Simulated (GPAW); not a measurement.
Planning a run of GPAW 26.7.0 on GaGeTe (R-3m). The input:

```python
import json
import numpy as np
from gpaw.mpi import world
from gpaw.response.g0w0 import G0W0

gw = G0W0('full.gpw',
    filename='gw',
    kpts=[0, 12],
    bands=(11, 15),
    ecut=48,
    nbands=130,
    integrate_gamma='WS',
    ppa=True)
gw.calculate()
res = {mode: {k: v for k, v in r.items() if k != 'sigma_eskwn'}
       for mode, r in gw.all_results.items()}

if world.rank == 0:
    with open('result.json', 'w') as f:
        json.dump(res, f, default=lambda x: x.tolist())
```

```sh
mpirun -n 4 gpaw python run.py
```

The stored states that it reads are on a 4×4×4 mesh. It takes space group R-3m (No. 166, trigonal). Conventional cell: a = 4.072 Å, b = 4.072 Å, c = 36.015 Å, α = 90.00°, β = 90.00°, γ = 120.00°. Ga has 1 Ge at 2.44 Å and 3 Te at 2.67 Å nearest. Ge has 1 Ga at 2.44 Å and 3 Ge at 2.48 Å nearest. Nearest to Te lie 3 Ga at 2.67 Å. Farther neighbours and most contacts between anions are not listed.

Question: Estimate wall time and host memory on 4 MPI ranks of Arm Neoverse V1, shared host.

It took 13 min; on shared hardware allow 6.7 min to 27 min. Peak host memory was 5.5 GiB.

The screening grows as filled bands × empty bands × pairs of k points, times the square of the screening basis for the matrix.

[Paths, hosts, dates, memory and timing lines, banners, echoed tables and standing remarks are left out of the program output.]

[Logs are printed without paths, hosts, clocks, repeated set-up lines and the standing remarks that a program may print on its own settings, such as how far it seeks lower states.]

[Runs of the session that timed out or met a known fault of the program may be left out.]

[Hosts, paths, dates, database ids (printed as entryN), source tags and the programs' standing remarks are cut or masked in the printed files.]
